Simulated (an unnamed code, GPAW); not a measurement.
# Al2SeS (model structure) sheet: optical absorption, part 2 of 2

Wanted: the polarisability per area and the absorbance of a Al2SeS (model structure) sheet. The structure is a model built here, which may or may not match a known phase. The cell is first relaxed with the unnamed code.

GPAW 26.7.0; DFT, revPBE, plane-wave PAW (GPAW data sets), scalar-relativistic, RPA, optical limit.

So far: The starting structure; Relaxation.

## 3. Ground state

The self-consistent density comes first; it also tells whether there is a gap, which decides the occupations and the need for a Drude term.

This step: DFT, revPBE, plane-wave PAW (GPAW data sets), scalar-relativistic, ground state (GPAW 26.7.0).

The cell differs from the one that the last finished run ended in (c 33.190 → 20.713 Å).

File gs.py:

```python
from ase import Atoms
from ase.dft.bandgap import bandgap
from gpaw import GPAW, PW, FermiDirac

atoms = Atoms(['Se', 'S', 'Al', 'Al'],
              cell=[[3.706649019716, 0.000000000029, 0.000000000000],
                    [-1.853324509883, 3.210052213972, 0.000000000000],
                    [0.000000000000, 0.000000000000, 20.713161880000]],
              scaled_positions=[[0.000000000000, 0.000000000000, 0.383415299900],
                                [0.000000000000, 0.000000000000, 0.616584700100],
                                [0.666666666667, 0.333333333333, 0.567429859100],
                                [0.666666666667, 0.333333333333, 0.441743042900]],
              pbc=[True, True, False])
atoms.calc = GPAW(mode=PW(450), xc='revPBE', kpts={'size': (7, 7, 1), 'gamma': True},
                  occupations=FermiDirac(0.05), maxiter=150, txt='gs.txt')
print('energy (eV)', atoms.get_potential_energy())
print('Fermi level (eV)', atoms.calc.get_fermi_level())
print('valence electrons', atoms.calc.get_number_of_electrons())
print('gap (eV)', bandgap(atoms.calc, output=None)[0])
print('direct gap (eV)', bandgap(atoms.calc, direct=True, output=None)[0])
atoms.calc.write('gs.gpw')
```

On the command line:

```console
OMP_NUM_THREADS=1 python gs.py
```

Numbers of over 12 decimals in the logs are rounded to 6 here.

The program printed:

```text
__  _  _
 | _ |_)|_||  |
 |__||  | ||/\| - 26.7.0

Versions:
  Python: 3.12.14
  ASE:    3.29.0
  Numpy:  2.5.5
  Scipy:  1.18.1
  Libxc:  7.0.0

Input parameters:
  mode=PW(ecut=450.000000),
  kpts=MonkhorstPack(size=(7, 7, 1), gamma=True),
  maxiter=150,
  occupations=Occupations(name='fermi-dirac', width=0.05, fixmagmom=False),
  xc=XC(name='revPBE')

Diagonalizing LCAO Hamiltonian
Converting LCAO to pw mode

       S
            Al

            Al

       Se

Atoms  # Å, Bohr magnetons
|   | symbol |        x |        y |         z |    initial magnetic moments |
| 0 |     Se | 0.000000 | 0.000000 |  7.941743 | ( 0.0000,  0.0000,  0.0000) |
| 1 |      S | 0.000000 | 0.000000 | 12.771419 | ( 0.0000,  0.0000,  0.0000) |
| 2 |     Al | 1.853325 | 1.070017 | 11.753267 | ( 0.0000,  0.0000,  0.0000) |
| 3 |     Al | 1.853325 | 1.070017 |  9.149895 | ( 0.0000,  0.0000,  0.0000) |

Unit cell  # Å
| periodic |         x |        y |         z |   lengths |     angles |
|      yes |  3.706649 | 0.000000 |  0.000000 |  3.706649 |  90.000000 |
|      yes | -1.853325 | 3.210052 |  0.000000 |  3.706649 |  90.000000 |
|       no |  0.000000 | 0.000000 | 20.713162 | 20.713162 | 120.000000 |

Number of symmetries: 6
Symmetry operations  # r_c * U_cc + t_c -> r_c
|   | kind |            matrix            |
| 0 |  σ   |  1, 1, 0,  0,-1, 0,  0, 0, 1 |
| 1 |  E   |  1, 0, 0,  0, 1, 0,  0, 0, 1 |
| 2 |  C3  |  0, 1, 0, -1,-1, 0,  0, 0, 1 |
| 3 |  σ   |  0,-1, 0, -1, 0, 0,  0, 0, 1 |
| 4 |  σ   | -1, 0, 0,  1, 1, 0,  0, 0, 1 |
| 5 |  C3  | -1,-1, 0,  1, 0, 0,  0, 0, 1 |

BZ-sampling:
  Number of BZ points: 49
  Number of IBZ points: 8

  Monkhorst-Pack size: [7, 7, 1]
  Monkhorst-Pack shift: [0, 0, 0]

K-points  # in reciprocal-cell coordinates
|   |                                coordinates |     weight |
| 0 | (  0.00000000,   0.00000000,   0.00000000) | 0.02040816 |
| 1 | (  0.14285714,   0.00000000,   0.00000000) | 0.12244898 |
| 2 | (  0.28571429,  -0.14285714,   0.00000000) | 0.12244898 |
| 3 | (  0.28571429,   0.00000000,   0.00000000) | 0.12244898 |
| 4 | (  0.42857143,  -0.14285714,   0.00000000) | 0.24489796 |
| 5 | (  0.42857143,   0.00000000,   0.00000000) | 0.12244898 |
| 6 | (  0.42857143,   0.28571429,   0.00000000) | 0.12244898 |
| 7 | (  0.42857143,   0.42857143,   0.00000000) | 0.12244898 |

Plane wave coefficients: 5391
Cutoff: 450.000000 eV

Spin-components: 1 (collinear spins)
Bands:           15
Projectors:      20
Spin-degeneracy: 2
Datatype:        complex128

Parallelization:
  kpt:    1
  domain: 1
  band:   1

Density:
  Valence electrons: 18.0
  Components: 1
  Grid points: [ 20  20 105]
  Charge: 0.0  # |e|

Potential:
  Grid points: [ 20  20 105]

species:
  Se:
    name:    Selenium
    id:
    Z:       34.0
    valence: 6
    core:    28
    charge:  0.0  # [|e|]
    compensation charges:
      type: gauss
      rc: 0.27  # [Å]
      lmax: 2
    cutoffs:
      filter: 1.77  # [Å]
      core: 2.67  # [Å]
    projectors
    | kind |    occ | energy [eV] | rcut [Å] |
    |   4s |  2.000 |     -17.218 |    0.847 |
    |   4p |  4.000 |      -6.473 |    1.005 |
    |    s |        |       9.994 |    0.847 |
    |    p |        |      20.738 |    1.005 |
    |    d |        |       0.000 |    0.847 |

    Using partial waves for Se as LCAO basis

  S:
    name:    Sulfur
    id:
    Z:       16.0
    valence: 6
    core:    10
    charge:  0.0  # [|e|]
    compensation charges:
      type: gauss
      rc: 0.24  # [Å]
      lmax: 2
    cutoffs:
      filter: 1.77  # [Å]
      core: 1.66  # [Å]
    projectors
    | kind |    occ | energy [eV] | rcut [Å] |
    |   3s |  2.000 |     -17.230 |    0.974 |
    |   3p |  4.000 |      -6.978 |    0.979 |
    |    s |        |       9.981 |    0.974 |
    |    p |        |      20.234 |    0.979 |
    |    d |        |       0.000 |    0.900 |

    Using partial waves for S as LCAO basis

  Al:
    name:    Aluminium
    id:
    Z:       13.0
    valence: 3
    core:    10
    charge:  0.0  # [|e|]
    compensation charges:
      type: gauss
      rc: 0.34  # [Å]
      lmax: 2
    cutoffs:
      filter: 1.91  # [Å]
      core: 2.36  # [Å]
    projectors
    | kind |    occ | energy [eV] | rcut [Å] |
    |   3s |  2.000 |      -7.723 |    1.085 |
    |   3p |  1.000 |      -2.699 |    1.085 |
    |    s |        |      19.489 |    1.085 |
    |    p |        |      24.513 |    1.085 |
    |    d |        |       0.000 |    1.085 |

    Using partial waves for Al as LCAO basis

Reference energy: -90180.048190  # eV

eigensolver:
  PPCG
  Converge bands: occupied
  niter=2

density mixing:
  MSR1-Mixer
  Pratt-step length: 0.05
  Maximum mixing coefficient: 0.75
  Old densities: 10
  SVD Regularization: 0.005
  Good broyden scale: 1.0
  Trust region scale: 1.0
  Backstep threshold: 4.0
  History deletion threshold: 6.0
  Fourier metric: weight=20.0, sigma=0.015

occupation numbers:
  Fermi-Dirac:
    width: 0.0500  # eV

poisson solver:
  ecut: 3600.000000  # eV

xc functional:
  name: revPBE with 2 nearest neighbor stencil

convergence criteria:
- Maximum [total energy] change in last 3 cyles: 0.0005 eV / valence electron
- Maximum integral of absolute [dens]ity change: 0.0001 electrons / valence electron
- Maximum integral of absolute [eigenst]ate change: 4e-08 eV^2 / valence electron
maximum number of iterations: 150

SCF iterations
|iter     |      energy | eigst |  dens |
|iter:   1||  -17.470255 | -0.22 |       |
|iter:   2||  -17.447632 | -1.73 | -0.91 |
|iter:   3||  -17.397611 | -1.46 | -0.94 |
|iter:   4||  -17.357485 | -1.52 | -1.34 |
|iter:   5||  -17.270449 | -2.20 | -1.47 |
|iter:   6||  -17.270406 | -3.51 | -1.99 |
|iter:   7||  -17.270625c| -4.47 | -2.52 |
|iter:   8||  -17.270511c| -5.01 | -2.83 |
|iter:   9||  -17.270501c| -5.88 | -3.17 |
|iter:  10||  -17.270503c| -6.66 | -3.72 |
|iter:  11||  -17.270503c| -7.63c| -4.34c|

Converged in 11 steps
Energy contributions relative to reference atoms: (reference = -90180.048190)

Energy contributions:
  Kinetic:          21.722538
  Coulomb:         -20.387560
  Zero:             -0.014328
  External:          0.000000
  Xc:              -18.591153
  Entropy:          -0.000000
  Spinorbit:         0.000000
  ----------------------------
  Free energy:     -17.270503
  Extrapolated:    -17.270503

dipole moment: (-9.630577, -23.902610, -0.007207)  # |e|*Ang

Fermi level: -1.213
Eigenvalues  # (at kpt = [0.000, 0.000, 0.000])
| band index |      eig [eV] | occ [0-2] |
|          0 |       -15.367 |     2.000 |
|          1 |       -15.221 |     2.000 |
|          2 |        -7.414 |     2.000 |
|          3 |        -5.333 |     2.000 |
|          4 |        -3.872 |     2.000 |
|          5 |        -3.872 |     2.000 |
|          6 |        -2.702 |     2.000 |
|          7 |        -2.702 |     2.000 |
|          8 |        -2.458 |     2.000 |
|          9 |         0.642 |     0.000 |
|         10 |         1.583 |     0.000 |
|         11 |         2.910 |     0.000 |
|         12 |         2.910 |     0.000 |
|         13 |         3.085 |     0.000 |
|         14 |         3.155 |     0.000 |

Gap: 2.138 eV
Transition (v -> c):
  (s=0, k=2, n=8, [0.29, -0.14, 0.00]) -> (s=0, k=5, n=9, [0.43, 0.00, 0.00])
Direct/indirect transitions are different
Direct gap: 2.814 eV
Transition at: (s=0, k=5, n=8, [0.43, 0.00, 0.00])
vacuum-level: 3.631  # V

--- standard output ---
energy (eV) -17.270503
Fermi level (eV) -1.213208
valence electrons 18.0
gap (eV) 2.137539
direct gap (eV) 2.814053
```

This step gave:

```
energy                 : -17.27 eV
Fermi energy           : -1.213 eV
gap on the k-mesh      : 2.138 eV
direct gap on the mesh : 2.814 eV
electrons              : 18
```

There is a gap, 2.14 eV on this mesh (points off the mesh can give less), so no carriers' term is needed.

## 4. Bands for the response

At the fixed density, many empty bands are solved on the mesh of the response, since the spectrum sums over them.

This step: DFT, revPBE, plane-wave PAW (GPAW data sets), scalar-relativistic, bands at fixed density (GPAW 26.7.0).

File nscf.py:

```python
from ase.dft.bandgap import bandgap
from gpaw import GPAW, FermiDirac

calc = GPAW('gs.gpw').fixed_density(kpts={'size': (24, 24, 1), 'gamma': True}, nbands=59, convergence={'bands': 53},
                                    occupations=FermiDirac(0.001), txt='nscf.txt')
print('gap (eV)', bandgap(calc, output=None)[0])
print('direct gap (eV)', bandgap(calc, direct=True, output=None)[0])
print('top band over the Fermi level (eV)', min(calc.get_eigenvalues(kpt=k)[52] for k in range(len(calc.get_ibz_k_points()))) - calc.get_fermi_level())
calc.write('full.gpw', mode='all')
```

On the command line:

```console
OMP_NUM_THREADS=1 python nscf.py
```

The program printed:

```text
Diagonalizing LCAO Hamiltonian
Converting LCAO to pw mode
convergence criteria:
- Maximum integral of absolute [eigenst]ate change: 4e-08 eV^2 / valence electron
maximum number of iterations: 150

SCF iterations
|iter     |      energy | eigst |  dens |
|iter:   1||             | +3.70 |       |
|iter:   2||             | +2.34 |       |
|iter:   3||             | +1.32 |       |
|iter:   4||             | +0.12 |       |
|iter:   5||             | -0.92 |       |
|iter:   6||             | -1.74 |       |
|iter:   7||             | -2.48 |       |
|iter:   8||             | -3.21 |       |
|iter:   9||             | -3.90 |       |
|iter:  10||             | -4.61 |       |
|iter:  11||             | -5.29 |       |
|iter:  12||             | -5.98 |       |
|iter:  13||             | -6.61 |       |
|iter:  14||             | -7.06 |       |
|iter:  15||             | -7.42c|       |
SCF steps: 15
  __  _  _
 | _ |_)|_||  |
 |__||  | ||/\| - 26.7.0

Versions:
  Python: 3.12.14
  ASE:    3.29.0
  Numpy:  2.5.5
  Scipy:  1.18.1
  Libxc:  7.0.0

Input parameters:
  mode=PW(ecut=450.000000),
  convergence={'bands': 53},
  gpts=array([ 20,  20, 105]),
  kpts=MonkhorstPack(size=(24, 24, 1), gamma=True),
  maxiter=150,
  nbands=59,
  occupations=Occupations(name='fermi-dirac', width=0.001, fixmagmom=False),
  parallel={},
  xc=XC(name='revPBE')

--- standard output ---
gap (eV) 2.057766
direct gap (eV) 2.711582
top band over the Fermi level (eV) 17.613506
```

Numbers from this step:

| Property | Result |
| --- | --- |
| gap on the k-mesh | 2.058 eV |
| direct gap on the mesh | 2.712 eV |

## 5. Dielectric function, RPA

Local fields let the induced charge screen the field inside the cell, which as a rule lowers ε, most along directions where the density is uneven.

This step: DFT, revPBE, plane-wave PAW (GPAW data sets), scalar-relativistic, RPA, optical limit (GPAW 26.7.0).

File df.py:

```python
from gpaw.response.df import DielectricFunction

df = DielectricFunction('full.gpw', frequencies={'type': 'nonlinear', 'domega0': 0.03, 'omega2': 8},
                        ecut=80,
                        eta=0.1,
                        nbands=53,
                        truncation='2D',
                        txt='df.txt')
for direction in ['x', 'z']:
    df.get_polarizability(xc='RPA', direction=direction, filename=f'df_{direction}.csv')
```

On the command line:

```console
OMP_NUM_THREADS=1 python df.py
```

The program printed:

```text
Using integrator: PointIntegrator
NonLinearFrequencyDescriptor(from 0.000 to 33.197 eV, 408 points)
Nonperiodic BCs:  [False False  True]
Using integrator: PointIntegrator
NonLinearFrequencyDescriptor(from 0.000 to 33.197 eV, 408 points)
Nonperiodic BCs:  [False False  True]

Calculating chi0 body with:
    Ground state adapter containing:
    Number of spins: 1
    Number of kpoints: 576
    Number of irreducible kpoints: 61
    Number of completely occupied states: 9
    Number of partially occupied states: 9

    Linear response parametrization:
    q_c: [0.0, 0.0, 0.0]
    Number of frequency points: 408
    Planewave cutoff: 80.0
    Number of bands: 53
    Number of planewaves: 409
    Broadening (eta): 0.1

Integrating chi0 body.

Symmetries of q_c:
    Direct symmetries (Uq -> q): 6
    Indirect symmetries (TUq -> q): 6
In total 12 allowed symmetries.

61 groups of equivalent kpoints. 89.409722% reduction.

Integral kind: spectral function

Calculating chi0 optical extensions with:
    Ground state adapter containing:
    Number of spins: 1
    Number of kpoints: 576
    Number of irreducible kpoints: 61
    Number of completely occupied states: 9
    Number of partially occupied states: 9

    Linear response parametrization:
    Number of frequency points: 408
    Planewave cutoff: 80.0
    Number of bands: 53
    Number of planewaves: 409
    Broadening (eta): 0.1
Integrating chi0 head and wings.

Symmetries of q_c:
    Direct symmetries (Uq -> q): 6
    Indirect symmetries (TUq -> q): 6
In total 12 allowed symmetries.

61 groups of equivalent kpoints. 89.409722% reduction.

Integral kind: spectral function wings
```

This step gave:

* static polarisability along x: 3.182 Å
* strongest absorbance peak: 6.166 eV
* peak absorbance: 21.23 %

Some rows of df_x.csv (energy; Re and Im without local fields; Re and Im with them):

```text
0.000000, 3.900833, 0.000000, 3.182333, -0.000000
0.460735, 3.938346, 0.016568, 3.210326, 0.012350
0.943989, 4.066102, 0.037459, 3.305271, 0.027741
1.451455, 4.331522, 0.070624, 3.500483, 0.051528
1.984998, 4.871493, 0.146174, 3.888154, 0.102911
2.546682, 6.383644, 0.619103, 4.900790, 0.386845
3.138794, 3.768536, 6.104796, 5.174157, 4.087847
3.763875, 4.658438, 2.090483, 3.587511, 1.750347
4.424758, 7.557026, 3.300864, 5.634321, 2.351629
5.124608, 1.934971, 10.573424, 2.776540, 7.970453
5.866977, 0.883306, 8.035486, 1.475978, 5.910013
6.655862, -2.546202, 5.150245, -1.687181, 4.438910
7.495775, -3.099156, 3.649153, -2.103964, 3.509777
8.391833, -2.753782, 2.015622, -2.164273, 2.221771
9.349861, -1.986287, 1.317705, -1.603229, 1.313481
10.376517, -1.898442, 1.058771, -1.368621, 1.371044
11.479449, -1.386159, 0.629826, -1.198767, 0.735483
12.667487, -1.124122, 0.420002, -0.992495, 0.500449
13.950874, -0.960197, 0.335870, -0.797451, 0.442986
15.341572, -0.754660, 0.229375, -0.656976, 0.287367
16.853625, -0.633312, 0.185981, -0.518225, 0.234432
```

The absorbance of the free sheet, E ∥ x has structure finer than the step of the table below, so its rows give means over 0.5 eV, whole bins alone (the curve runs from 0 to 17.6 eV). Peaks (eV: height): 3.22: 8.43, 5.12: 20.3, 6.18: 21.2.

Values under the direct gap are tails of Lorentzian lines. Table of absorbance of the free sheet, E ∥ x by photon energy; means over each step:

| photon energy (eV) | absorbance of the free sheet, E ∥ x (%) |
| --- | --- |
| 0.5 | 0.00471 |
| 1.0 | 0.0197 |
| 1.5 | 0.0539 |
| 2.0 | 0.142 |
| 2.5 | 0.706 |
| 3.0 | 4.94 |
| 3.5 | 4.70 |
| 4.0 | 4.10 |
| 4.5 | 7.94 |
| 5.0 | 17.9 |
| 5.5 | 16.8 |
| 6.0 | 19.5 |
| 6.5 | 17.2 |
| 7.0 | 14.5 |
| 7.5 | 13.8 |
| 8.0 | 11.3 |
| 8.5 | 9.88 |
| 9.0 | 8.72 |
| 9.5 | 7.16 |
| 10.0 | 7.74 |
| 10.5 | 7.59 |
| 11.0 | 5.78 |
| 11.5 | 5.03 |
| 12.0 | 4.58 |
| 12.5 | 4.15 |
| 13.0 | 3.58 |
| 13.5 | 3.79 |
| 14.0 | 3.64 |
| 14.5 | 3.34 |
| 15.0 | 2.92 |
| 15.5 | 2.64 |
| 16.0 | 2.51 |
| 16.5 | 2.47 |
| 17.0 | 2.47 |

The Im polarisability per area has structure finer than the step of the table below, so its rows give means over 0.5 eV, whole bins alone (the curve runs from 0 to 17.6 eV). Peaks (eV: height): E ∥ x 3.22: 4.50, 5.12: 7.97, 6.18: 6.98; E ∥ z 9.82: 0.411, 13.17: 0.837, 16.96: 1.09.

Values under the direct gap are tails of Lorentzian lines. Table of Im polarisability per area by photon energy; means over each step:

| photon energy (eV) | E ∥ x (Å) | E ∥ z (Å) |
| --- | --- | --- |
| 0.5 | 0.0136 | 3.0e-4 |
| 1.0 | 0.0302 | 6.1e-4 |
| 1.5 | 0.0556 | 9.6e-4 |
| 2.0 | 0.110 | 0.00139 |
| 2.5 | 0.434 | 0.00207 |
| 3.0 | 2.70 | 0.00530 |
| 3.5 | 2.26 | 0.0121 |
| 4.0 | 1.68 | 0.0220 |
| 4.5 | 3.04 | 0.0327 |
| 5.0 | 6.97 | 0.0244 |
| 5.5 | 5.85 | 0.0403 |
| 6.0 | 6.44 | 0.107 |
| 6.5 | 5.10 | 0.0917 |
| 7.0 | 3.83 | 0.0842 |
| 7.5 | 3.40 | 0.0977 |
| 8.0 | 2.53 | 0.125 |
| 8.5 | 2.05 | 0.142 |
| 9.0 | 1.68 | 0.231 |
| 9.5 | 1.28 | 0.304 |
| 10.0 | 1.32 | 0.351 |
| 10.5 | 1.24 | 0.286 |
| 11.0 | 0.880 | 0.350 |
| 11.5 | 0.726 | 0.400 |
| 12.0 | 0.630 | 0.516 |
| 12.5 | 0.546 | 0.605 |
| 13.0 | 0.450 | 0.733 |
| 13.5 | 0.458 | 0.735 |
| 14.0 | 0.425 | 0.695 |
| 14.5 | 0.375 | 0.784 |
| 15.0 | 0.316 | 0.877 |
| 15.5 | 0.275 | 0.890 |
| 16.0 | 0.253 | 1.04 |
| 16.5 | 0.241 | 1.00 |
| 17.0 | 0.234 | 1.07 |

Re polarisability per area against photon energy:

| photon energy (eV) | E ∥ x (Å) | E ∥ z (Å) |
| --- | --- | --- |
| 0.0 | 3.18 | 0.495 |
| 0.5 | 3.22 | 0.496 |
| 1.0 | 3.32 | 0.498 |
| 1.5 | 3.53 | 0.502 |
| 2.0 | 3.90 | 0.508 |
| 2.5 | 4.76 | 0.516 |
| 3.0 | 5.82 | 0.529 |
| 3.5 | 2.76 | 0.540 |
| 4.0 | 4.04 | 0.556 |
| 4.5 | 5.99 | 0.553 |
| 5.0 | 4.68 | 0.573 |
| 5.5 | 1.82 | 0.620 |
| 6.0 | 0.932 | 0.635 |
| 6.5 | -1.77 | 0.590 |
| 7.0 | -1.67 | 0.614 |
| 7.5 | -2.11 | 0.655 |
| 8.0 | -1.65 | 0.660 |
| 8.5 | -2.03 | 0.736 |
| 9.0 | -1.74 | 0.763 |
| 9.5 | -1.42 | 0.773 |
| 10.0 | -1.22 | 0.633 |
| 10.5 | -1.47 | 0.677 |
| 11.0 | -1.31 | 0.794 |
| 11.5 | -1.20 | 0.775 |
| 12.0 | -1.07 | 0.856 |
| 12.5 | -1.00 | 0.721 |
| 13.0 | -0.894 | 0.788 |
| 13.5 | -0.791 | 0.540 |
| 14.0 | -0.800 | 0.583 |
| 14.5 | -0.714 | 0.589 |
| 15.0 | -0.708 | 0.515 |
| 15.5 | -0.649 | 0.469 |
| 16.0 | -0.582 | 0.372 |
| 16.5 | -0.533 | 0.240 |
| 17.0 | -0.503 | 0.0919 |
| 17.5 | -0.470 | -0.0883 |

## 6. Outcome

| Property | Result |
| --- | --- |
| static polarisability along x | 3.18 Å |
| strongest absorbance peak | 6.17 eV |
| peak absorbance | 21.2 % |

**Reading.** At this level (revPBE, RPA) the Al2SeS sheet has a static in-plane polarisability of 3.18 Å and absorbs 0.2 % of green light at normal incidence. In the base run the highest peak of the absorbance is 21.2 % of normally incident light, at 6.17 eV (E ∥ x, up to 18 eV). On the mesh the gap is 2.06 eV and the least direct gap 2.71 eV, so on this mesh the band edges lie at different points. Excitons and phonon-assisted transitions are missing; revPBE gaps are as a rule too small, which pulls the onset down and the polarisability up. The sum runs over mesh points, so small or evenly spaced maxima can still be ripples of the mesh. The curves end at 18 eV, about where the summed bands run out. GPAW gives the polarisability directly, with the Coulomb interaction cut off across the sheet.

[Machine, clock and banner lines and Python warnings are left out of the logs.]

[Logs are printed without paths, hosts, clocks, repeated set-up lines and the standing remarks that a program may print on its own settings, such as how far it seeks lower states.]

[Hosts, paths, dates, database ids (printed as entryN), source tags and the programs' standing remarks are cut or masked in the printed files.]
